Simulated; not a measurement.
## NaVF3, mode at Γ of 127.1i cm⁻¹, pattern of space group no. 87: energy from the parent against largest atomic shift, fitted and tested on a withheld row

System: NaVF3, mode at Γ of 127.1i cm⁻¹, pattern of space group no. 87, 2 Na, 2 V and 6 F in the cell. Cell as run: a = 5.713, b = 5.713, c = 5.713 Å, angles 90.0, 60.0, 60.0°, 10 atoms. From the study “NaVF3 (Pm-3m): following an unstable mode”.

Method: DFT PBEsol, scalar-relativistic, plane waves, PAW; PAW set soft_1. Settings shared by all rows: cutoff 420 eV, Gaussian occupations, smearing width 0.15 eV. Each path keeps the symmetry of its pattern, so a lower phase may lie along a pattern not tried.

The table, with one value held back:

```tsv
largest atomic shift (Å)	energy from the parent (meV/atom)
0	0.00
0.04	-0.37
0.08	-1.46
0.14	-4.37
0.22	-10.25
0.32	-19.50
0.45	?
0.6	-32.60
```

Q: What energy from the parent should the row at largest atomic shift = 0.45 Å hold? Fit a suitable law to the other rows.

**Law.** Measured from the parent, where it is zero, the energy is expanded in even powers of the amplitude, as for a mode whose two signs are alike. In symbols, E = c2 u² + c4 u⁴ + c6 u⁶, with energy from the parent in meV/atom.

**Fit.** Least squares on 6 rows gives c2 = -230.909, c4 = 397.402 and c6 = -20.9167.

```tsv
largest atomic shift (Å)	computed	fit	computed − fit
0.04	-0.37	-0.368	-0.002
0.08	-1.46	-1.462	0.002
0.14	-4.37	-4.373	0.003
0.22	-10.25	-10.247	-0.003
0.32	-19.50	-19.500	0.000
0.6	-32.60	-32.600	0.000
```

The quadratic term is negative, so the parent is unstable along this mode; the fit's minimum lies at u = 0.545 Å, 34.1 meV/atom down.

**Prediction.** At largest atomic shift = 0.45 Å the law predicts -30.637 meV/atom. The computed value is -30.58 meV/atom, 0.057 above the prediction (0.2 % of it). The row lies between fitted rows, so this is an interpolation. The miss is 29 times the rms residual of the fit, 0.002.

Wall times in the study that this comes from, which may hold more runs than are used here (PBEsol, spin-polarised, NaVF3, cutoff 420 eV), all on 4 threads of Arm Neoverse V2, shared host:

| run | atoms | k-mesh | runs | wall time |
| --- | --- | --- | --- | --- |
| SCF | 5 | 8×8×8 | 1 | 3 s |
| SCF | 10 | 8×8×8 | 1 | 6.7 s |
| SCF | 10 | 8×8×4 | 1 | 11 s |
| SCF | 10 | 4×4×4 | 1 | 1.9 s |
| cell relaxation | 10 | 8×8×8 | 1 | 32 s |
| cell relaxation | 10 | 10×10×10 | 1 | 15 s |
| cell relaxation | 10 | 12×12×12 | 1 | 33 s |
| DFPT phonons | 10 | 12×12×12 | 1 | 31 min |
| SCF | 10 | 12×12×12 | 8 | 15 to 86 s each |

[Logs are printed without paths, hosts, clocks, repeated set-up lines and the standing remarks that a program may print on its own settings, such as how far it seeks lower states.]

[Hosts, paths, dates, database ids (printed as entryN), source tags and the programs' standing remarks are cut or masked in the printed files.]
